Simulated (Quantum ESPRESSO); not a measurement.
# Bands by layer and vacuum level of bilayer GaS, part 5 of 7

How far below the vacuum do the levels of bilayer GaS lie, and where along the normal do they sit?

Quantum ESPRESSO 7.5; DFT, PBEsol, plane waves, ultrasoft GBRV pseudopotentials, scalar-relativistic (the session's first sound run).

So far, gap on the k-mesh (eV): step 3 (relaxation) 1.87; step 4 (self-consistent run) 1.84.

**6. Bands by layer (continued)**

Peaks of A(k,E) at the labelled points: for each region the eleven nearest the zero at most, each over 6 % of that point's highest, and the highest may be left out; weight and spread sum the levels within three half widths or 0.3 eV, so near peaks share levels. Peaks of the spectral function, the first 40 of 99 rows:

```
point  weight on  E (eV)  A (1/eV)  weight near the peak  rms spread of levels (eV)
    K      total   -4.83       6.9                     2                      0.079
    K      total   -4.67     7.203                     2                      0.079
    K      total   -4.37      7.28                     3                      0.185
    K      total   -4.23     6.994                     2                      0.074
    K      total   -2.77     12.71                     2                          0
    K      total   -2.15     12.86                     2                          0
    K      total   -1.67     12.91                     2                          0
    K      total    2.05     6.349                     1                          0
    K      total    2.39     6.426                     1                          0
    K      total    3.55     12.63                     2                          0
    K      total    4.61      12.9                     2                          0
    K        top   -4.81      1.06                 0.434                      0.073
    K        top   -4.67     2.052                 0.434                      0.073
    K        top   -4.37     2.516                 0.864                      0.176
    K        top   -4.23     1.531                 0.565                      0.071
    K        top   -2.77     2.377                 0.372                          0
    K        top   -2.15      4.32                 0.677                          0
    K        top   -1.67     2.852                 0.439                          0
    K        top    2.05     1.336                 0.209                          0
    K        top    2.39     1.732                 0.271                          0
    K        top    3.55     3.115                 0.493                          0
    K        top    4.61     3.163                  0.49                          0
    K     middle   -4.83     3.863                 0.887                      0.074
    K     middle   -4.67     2.345                 0.887                      0.074
    K     middle   -4.37     1.966                 1.046                      0.189
    K     middle   -4.23     3.318                 0.747                       0.07
    K     middle   -2.77     5.452                 0.861                          0
    K     middle   -2.15     2.877                 0.443                          0
    K     middle   -1.67     3.912                 0.607                          0
    K     middle    2.05     1.507                 0.239                          0
    K     middle    2.39     1.052                 0.161                          0
    K     middle    3.55     3.766                 0.597                          0
    K     middle    4.61     2.637                 0.406                          0
    Γ      total   -4.11      6.37                     1                          0
    Γ      total   -3.37     6.241                     1                          0
    Γ      total   -1.41     16.14                     8                      0.084
    Γ      total   -1.23      25.3                     8                      0.084
    Γ      total   -0.87     6.977                     1                          0
    Γ      total   -0.03      6.43                     1                          0
    Γ      total    2.03      6.38                     1                          0
```

States with weight above 0.08 nearest the zero at K of the zone, within the window kept, -7.2 to 5.3 eV (levels that the program groups as degenerate share a row):

```
E (eV)  weight, total  weight, top  weight, middle
 -4.67           1.00         0.30            0.30
 -4.37           1.00         0.36            0.24
 -4.22           1.00         0.20            0.51
 -2.77           2.00         0.37            0.86
 -2.15           2.00         0.68            0.44
 -1.67           2.00         0.44            0.61
  2.04           1.00         0.21            0.24
  2.39           1.00         0.27            0.16
  3.54           2.00         0.49            0.60
  4.61           2.00         0.49            0.41
```

States with weight above 0.08 nearest the zero at Γ of the zone, within the window kept, -7.2 to 5.3 eV (levels that the program groups as degenerate share a row):

```
E (eV)  weight, total  weight, top  weight, middle
 -1.41           2.00         0.10            1.61
 -1.30           2.00         0.62            0.67
 -1.24           2.00         0.90            0.19
 -1.19           2.00         0.38            1.12
 -0.86           1.00         0.25            0.30
 -0.03           1.00         0.26            0.33
  2.02           1.00         0.27            0.33
  2.43           1.00         0.22            0.39
  3.00           1.00         0.23            0.42
  3.18           1.00         0.26            0.38
```

States with weight above 0.08 nearest the zero at M of the zone, within the window kept, -7.2 to 5.3 eV (levels that the program groups as degenerate share a row):

```
E (eV)  weight, total  weight, top  weight, middle
 -2.47           1.00         0.41            0.17
 -2.45           1.00         0.33            0.28
 -2.37           1.00         0.18            0.56
 -2.18           1.00         0.13            0.56
 -1.84           1.00         0.30            0.16
 -1.50           1.00         0.25            0.27
  1.84           1.00         0.23            0.29
  2.03           1.00         0.13            0.56
  2.20           1.00         0.39            0.10
  2.51           1.00         0.26            0.34
```

**7. With spin–orbit coupling: self-consistent run**

This step: DFT, PBEsol, plane waves, norm-conserving PseudoDojo pseudopotentials, with spin-orbit coupling (Quantum ESPRESSO 7.5).

Spin–orbit coupling splits and shifts levels of heavy atoms, so the bands are solved again with spinors.

File scf.in:

```
&control
  calculation = 'scf'
  prefix = 'pes'
  outdir = './tmp'
  pseudo_dir = './pp'
  tprnfor = .true.
/
&system
  ibrav = 0
  nat = 8
  ntyp = 2
  ecutwfc = 80.0
  ecutrho = 320.0
  occupations = 'smearing'
  nbnd = 98
  smearing = 'fd'
  degauss = 0.00147
  noncolin = .true.
  lspinorb = .true.
/
&electrons
  conv_thr = 4.8e-08
  mixing_beta = 0.3
  electron_maxstep = 120
  mixing_mode = 'local-TF'
/
ATOMIC_SPECIES
S 32.0600 S.upf
Ga 69.7230 Ga.upf
CELL_PARAMETERS angstrom
 3.584999900 0.000000000 0.000000000
 -1.792499950 3.104699540 0.000000000
 0.000000000 0.000000000 27.400000080
ATOMIC_POSITIONS crystal
S 0.333333330 0.666666670 0.719914300
Ga 0.666666670 0.333333330 0.680746860
Ga 0.666666670 0.333333330 0.592277780
S 0.333333330 0.666666670 0.553255340
S 0.666666670 0.333333330 0.446744660
Ga 0.333333330 0.666666670 0.407722220
Ga 0.333333330 0.666666670 0.319253140
S 0.666666670 0.333333330 0.280085700
K_POINTS automatic
12 12 1 0 0 0
```

Run with:

```console
$ OMP_NUM_THREADS=1 mpirun -n 4 pw.x -nk 4 -in scf.in > scf.out
```

What it wrote:

```text
[banner, memory and clock lines left out]
Program PWSCF v.7.5 starts

          URL

     Message from routine setup:
     using ibrav=0 with symmetry is DISCOURAGED, use correct ibrav instead

     G-vector sticks info

     bravais-lattice index     =            0
     lattice parameter (alat)  =       6.7747  a.u.
     unit-cell volume          =    2058.0499 (a.u.)^3
     number of atoms/cell      =            8
     number of atomic types    =            2
     number of electrons       =        76.00
     number of Kohn-Sham states=           98
     kinetic-energy cutoff     =      80.0000  Ry
     charge density cutoff     =     320.0000  Ry
     scf convergence threshold =      4.8E-08
     mixing beta               =       0.3000
     number of iterations used =            8  local-TF  mixing
     Exchange-correlation= PBESOL
                           (   1   4  10   8   0   0   0)
     Non magnetic calculation with spin-orbit

     celldm(1)=   6.774668  celldm(2)=   0.000000  celldm(3)=   0.000000
     celldm(4)=   0.000000  celldm(5)=   0.000000  celldm(6)=   0.000000

     crystal axes: (cart. coord. in units of alat)
               a(1) = (   1.000000   0.000000   0.000000 )
               a(2) = (  -0.500000   0.866025   0.000000 )
               a(3) = (   0.000000   0.000000   7.642957 )

     reciprocal axes: (cart. coord. in units 2 pi/alat)
               b(1) = (  1.000000  0.577351 -0.000000 )
               b(2) = (  0.000000  1.154701  0.000000 )
               b(3) = (  0.000000 -0.000000  0.130839 )

     PseudoPot. # 1 for S  read from file:
     ./pp/S.upf
     Pseudo is Norm-conserving + core correction, Zval =  6.0
     Generated using ONCVPSP code by D. R. Hamann
     Using radial grid of 1146 points, 10 beta functions with:
                l(1) =   0
                l(2) =   0
                l(3) =   1
                l(4) =   1
                l(5) =   1
                l(6) =   1
                l(7) =   2
                l(8) =   2
                l(9) =   2
               l(10) =   2

     PseudoPot. # 2 for Ga read from file:
     ./pp/Ga.upf
     Pseudo is Norm-conserving + core correction, Zval = 13.0
     Generated using ONCVPSP code by D. R. Hamann
     Using radial grid of 1902 points, 10 beta functions with:
                l(1) =   0
                l(2) =   0
                l(3) =   1
                l(4) =   1
                l(5) =   1
                l(6) =   1
                l(7) =   2
                l(8) =   2
                l(9) =   2
               l(10) =   2

     atomic species   valence    mass     pseudopotential
     S                 6.00    32.06000     S ( 1.00)
     Ga               13.00    69.72300     Ga( 1.00)

     12 Sym. Ops., with inversion, found

   Cartesian axes

     site n.     atom                  positions (alat units)
         1        S      tau(   1) = (  -0.0000000   0.5773500   5.5022740  )
         2        Ga     tau(   2) = (   0.5000000   0.2886750   5.2029190  )
         3        Ga     tau(   3) = (   0.5000000   0.2886750   4.5267536  )
         4        S      tau(   4) = (  -0.0000000   0.5773500   4.2285068  )
         5        S      tau(   5) = (   0.5000000   0.2886750   3.4144502  )
         6        Ga     tau(   6) = (  -0.0000000   0.5773500   3.1162034  )
         7        Ga     tau(   7) = (  -0.0000000   0.5773500   2.4400380  )
         8        S      tau(   8) = (   0.5000000   0.2886750   2.1406830  )

     number of k points=    19  Fermi-Dirac smearing, width (Ry)=  0.0015
                       cart. coord. in units 2pi/alat
        k(    1) = (   0.0000000   0.0000000   0.0000000), wk =   0.0069444
        k(    2) = (   0.0000000   0.0962251   0.0000000), wk =   0.0416667
        k(    3) = (   0.0000000   0.1924502   0.0000000), wk =   0.0416667
        k(    4) = (   0.0000000   0.2886753   0.0000000), wk =   0.0416667
        k(    5) = (   0.0000000   0.3849004   0.0000000), wk =   0.0416667
        k(    6) = (   0.0000000   0.4811254   0.0000000), wk =   0.0416667
        k(    7) = (   0.0000000  -0.5773505   0.0000000), wk =   0.0208333
        k(    8) = (   0.0833333   0.1443376   0.0000000), wk =   0.0416667
        k(    9) = (   0.0833333   0.2405627   0.0000000), wk =   0.0833333
        k(   10) = (   0.0833333   0.3367878   0.0000000), wk =   0.0833333
        k(   11) = (   0.0833333   0.4330129   0.0000000), wk =   0.0833333
        k(   12) = (   0.0833333   0.5292380   0.0000000), wk =   0.0833333
        k(   13) = (   0.1666667   0.2886753   0.0000000), wk =   0.0416667
        k(   14) = (   0.1666667   0.3849004   0.0000000), wk =   0.0833333
        k(   15) = (   0.1666667   0.4811254   0.0000000), wk =   0.0833333
        k(   16) = (   0.1666667   0.5773505   0.0000000), wk =   0.0416667
        k(   17) = (   0.2500000   0.4330129   0.0000000), wk =   0.0416667
        k(   18) = (   0.2500000   0.5292380   0.0000000), wk =   0.0833333
        k(   19) = (   0.3333333   0.5773505   0.0000000), wk =   0.0138889

     Dense  grid:   199033 G-vectors     FFT dimensions: (  40,  40, 300)

     Initial potential from superposition of free atoms

     starting charge      75.9901, renormalised to      76.0000

     negative rho (up, down):  1.304E-05 0.000E+00
     Starting wfcs are  104 randomized atomic wfcs

     per-process dynamical memory:   759.6 Mb

     Self-consistent Calculation

     iteration #  1     ecut=    80.00 Ry     beta= 0.30
     Davidson diagonalization with overlap
     ethr =  1.00E-02,  avg # of iterations =  4.7

     Threshold (ethr) on eigenvalues was too large:
     Diagonalizing with lowered threshold

     Davidson diagonalization with overlap
     ethr =  3.33E-04,  avg # of iterations =  4.3

     total energy              =    -699.25585916 Ry
     estimated scf accuracy    <       0.24645676 Ry

     iteration #  2     ecut=    80.00 Ry     beta= 0.30
     Davidson diagonalization with overlap
     ethr =  3.24E-04,  avg # of iterations =  1.1

     total energy              =    -699.19850704 Ry
     estimated scf accuracy    <       0.13807686 Ry

     iteration #  3     ecut=    80.00 Ry     beta= 0.30
     Davidson diagonalization with overlap
     ethr =  1.82E-04,  avg # of iterations =  4.3

     total energy              =    -699.21996258 Ry
     estimated scf accuracy    <       0.00405731 Ry

     iteration #  4     ecut=    80.00 Ry     beta= 0.30
     Davidson diagonalization with overlap
     ethr =  5.34E-06,  avg # of iterations = 13.8

     total energy              =    -699.22041520 Ry
[...]
Davidson diagonalization with overlap
     ethr =  1.75E-07,  avg # of iterations =  4.5

     total energy              =    -699.22040840 Ry
     estimated scf accuracy    <       0.00016620 Ry

     iteration #  9     ecut=    80.00 Ry     beta= 0.30
     Davidson diagonalization with overlap
     ethr =  1.75E-07,  avg # of iterations =  2.3

     negative rho (up, down):  6.289E-05 0.000E+00

     total energy              =    -699.22044896 Ry
     estimated scf accuracy    <       0.00002811 Ry

     iteration # 10     ecut=    80.00 Ry     beta= 0.30
     Davidson diagonalization with overlap
     ethr =  3.70E-08,  avg # of iterations =  4.1

     negative rho (up, down):  1.087E-04 0.000E+00

     total energy              =    -699.22045210 Ry
     estimated scf accuracy    <       0.00003017 Ry

     iteration # 11     ecut=    80.00 Ry     beta= 0.30
     Davidson diagonalization with overlap
     ethr =  3.70E-08,  avg # of iterations =  6.2

     negative rho (up, down):  1.219E-04 0.000E+00

     total energy              =    -699.22045690 Ry
     estimated scf accuracy    <       0.00000396 Ry

     iteration # 12     ecut=    80.00 Ry     beta= 0.30
     Davidson diagonalization with overlap
     ethr =  5.21E-09,  avg # of iterations =  1.0

     negative rho (up, down):  4.114E-05 0.000E+00

     total energy              =    -699.22045654 Ry
     estimated scf accuracy    <       0.00000381 Ry

     iteration # 13     ecut=    80.00 Ry     beta= 0.30
     Davidson diagonalization with overlap
     ethr =  5.02E-09,  avg # of iterations =  3.8

     negative rho (up, down):  3.211E-04 0.000E+00

     total energy              =    -699.22045565 Ry
     estimated scf accuracy    <       0.00000339 Ry

     iteration # 14     ecut=    80.00 Ry     beta= 0.30
     Davidson diagonalization with overlap
     ethr =  4.46E-09,  avg # of iterations =  4.5

     negative rho (up, down):  9.459E-05 0.000E+00

     total energy              =    -699.22045635 Ry
     estimated scf accuracy    <       0.00000188 Ry

     iteration # 15     ecut=    80.00 Ry     beta= 0.30
     Davidson diagonalization with overlap
     ethr =  2.47E-09,  avg # of iterations =  4.0

     negative rho (up, down):  4.166E-05 0.000E+00

     total energy              =    -699.22045673 Ry
     estimated scf accuracy    <       0.00000033 Ry

     iteration # 16     ecut=    80.00 Ry     beta= 0.30
     Davidson diagonalization with overlap
     ethr =  4.36E-10,  avg # of iterations =  3.5

     End of self-consistent calculation

          k = 0.0000 0.0000 0.0000 ( 24975 PWs)   bands (ev):

   -13.7313 -13.7313 -13.7297 -13.7297 -13.6689 -13.6689 -13.6688 -13.6688
   -13.6461 -13.6461 -13.6454 -13.6454 -13.6454 -13.6454 -13.6445 -13.6445
   -13.2573 -13.2573 -13.2469 -13.2469 -13.2308 -13.2308 -13.2300 -13.2300
   -13.2229 -13.2229 -13.2228 -13.2228 -13.1994 -13.1994 -13.1845 -13.1845
   -13.1558 -13.1558 -13.1557 -13.1557 -13.0661 -13.0661 -13.0660 -13.0660
   -12.8380 -12.8380 -12.6833 -12.6833 -12.4457 -12.4457 -12.3183 -12.3183
    -5.5622  -5.5622  -5.2529  -5.2529  -2.9645  -2.9645  -2.2376  -2.2376
    -0.2995  -0.2995  -0.2274  -0.2274  -0.1858  -0.1858  -0.1298  -0.1298
    -0.1130  -0.1130  -0.0753  -0.0753  -0.0543  -0.0543  -0.0021  -0.0021
     0.2771   0.2771   1.1101   1.1101   3.1664   3.1664   3.5758   3.5758
     4.1479   4.1479   4.3272   4.3272   5.8646   5.8646   5.9501   5.9501
     5.9970   5.9970   6.0863   6.0863   6.5527   6.5527   6.6666   6.6666
     7.0828   7.0828

          k = 0.0000 0.0962 0.0000 ( 24971 PWs)   bands (ev):

   -13.7460 -13.7460 -13.7349 -13.7349 -13.6768 -13.6768 -13.6717 -13.6717
   -13.6606 -13.6606 -13.6584 -13.6584 -13.6340 -13.6340 -13.6329 -13.6329
   -13.3172 -13.3172 -13.2915 -13.2915 -13.2346 -13.2346 -13.2293 -13.2293
   -13.2271 -13.2271 -13.2176 -13.2176 -13.1650 -13.1650 -13.1584 -13.1584
[...]
6.9221   6.9221

          k = 0.0000 0.1925 0.0000 ( 24921 PWs)   bands (ev):

[...]
7.0101   7.0102

          k = 0.0000 0.2887 0.0000 ( 24893 PWs)   bands (ev):

[...]
7.4200   7.4200

          k = 0.0000 0.3849 0.0000 ( 24855 PWs)   bands (ev):

[...]
8.0315   8.0322

          k = 0.0000 0.4811 0.0000 ( 24850 PWs)   bands (ev):

[...]
8.3952   8.3952

          k = 0.0000-0.5774 0.0000 ( 24834 PWs)   bands (ev):

[...]
8.3267   8.3267

          k = 0.0833 0.1443 0.0000 ( 24949 PWs)   bands (ev):

[...]
6.9551   6.9552

          k = 0.0833 0.2406 0.0000 ( 24874 PWs)   bands (ev):

[...]
7.2562   7.2563

          k = 0.0833 0.3368 0.0000 ( 24879 PWs)   bands (ev):

[...]
7.7240   7.7240

          k = 0.0833 0.4330 0.0000 ( 24845 PWs)   bands (ev):

[...]
8.4470   8.4471

          k = 0.0833 0.5292 0.0000 ( 24844 PWs)   bands (ev):

[...]
8.4617   8.4621

          k = 0.1667 0.2887 0.0000 ( 24893 PWs)   bands (ev):

[...]
7.2218   7.2218

          k = 0.1667 0.3849 0.0000 ( 24862 PWs)   bands (ev):

[...]
7.7222   7.7222

          k = 0.1667 0.4811 0.0000 ( 24857 PWs)   bands (ev):

[...]
7.9077   7.9077

          k = 0.1667 0.5774 0.0000 ( 24852 PWs)   bands (ev):

[...]
7.7874   7.7874

          k = 0.2500 0.4330 0.0000 ( 24858 PWs)   bands (ev):

[...]
8.1346   8.1347

          k = 0.2500 0.5292 0.0000 ( 24820 PWs)   bands (ev):

[...]
8.2194   8.2194

          k = 0.3333 0.5774 0.0000 ( 24828 PWs)   bands (ev):

[...]
-13.1238 -13.1238 -13.1087 -13.1087 -13.0058 -13.0058 -13.0009 -13.0009
   -10.7249 -10.7249 -10.7112 -10.7112 -10.5973 -10.5973 -10.5907 -10.5907
    -6.0152  -6.0152  -6.0002  -6.0002  -5.1324  -5.1324  -5.1093  -5.1093
    -3.6823  -3.6823  -3.5252  -3.5252  -3.2273  -3.2273  -3.0781  -3.0781
    -1.6365  -1.6365  -1.6166  -1.6166  -1.0149  -1.0149  -0.9998  -0.9998
    -0.5509  -0.5509  -0.5313  -0.5313   3.1724   3.1724   3.5274   3.5274
     4.6701   4.6701   4.6978   4.6978   5.7215   5.7215   5.7634   5.7634
     6.1050   6.1050   6.8854   6.8854   7.9860   7.9860   8.0222   8.0222
     8.8764   8.8767

     the Fermi energy is     1.8457 ev

!    total energy              =    -699.22045652 Ry
     estimated scf accuracy    <       0.00000003 Ry
     smearing contrib. (-TS)   =      -0.00000000 Ry
     internal energy E=F+TS    =    -699.22045652 Ry

     The total energy is F=E-TS. E is the sum of the following terms:
     one-electron contribution =   -4001.26030900 Ry
     hartree contribution      =    2040.97956401 Ry
     xc contribution           =    -190.86587441 Ry
     ewald contribution        =    1451.92616289 Ry

     convergence has been achieved in  16 iterations

     Forces acting on atoms (cartesian axes, Ry/au):

     atom    1 type  1   force =     0.00000000    0.00000000    0.00243307
     atom    2 type  2   force =    -0.00000000   -0.00000000    0.00204069
     atom    3 type  2   force =     0.00000000    0.00000000    0.00040017
     atom    4 type  1   force =    -0.00000000   -0.00000000    0.00047860
     atom    5 type  1   force =    -0.00000000    0.00000000   -0.00047860
     atom    6 type  2   force =    -0.00000000    0.00000000   -0.00040017
     atom    7 type  2   force =     0.00000000    0.00000000   -0.00204069
     atom    8 type  1   force =     0.00000000    0.00000000   -0.00243307

     Total force =     0.004577     Total SCF correction =     0.000475
     SCF correction compared to forces is large: reduce conv_thr to get better values

     XML data file, charge density, pseudopotentials, collected wavefunctions

                                        0.00s GPU  (     609 calls)
```

Run time: 19 min. Hardware: 4 MPI ranks of Arm Neoverse V1, shared host.

This step gave:

- free energy: -9513.3790 eV
- Fermi energy: 1.846 eV
- gap on the k-mesh: 1.841 eV

(Continued in part 6 of 7.)

[Logs are printed without paths, hosts, clocks, repeated set-up lines and the standing remarks that a program may print on its own settings, such as how far it seeks lower states.]

[Hosts, paths, dates, database ids (printed as entryN), source tags and the programs' standing remarks are cut or masked in the printed files.]

[Maps of the electrostatic potential energy from the unnamed code leave out the sawtooth potential of an applied field or a dipole correction, so their vacuum need not be flat; work functions include it.]
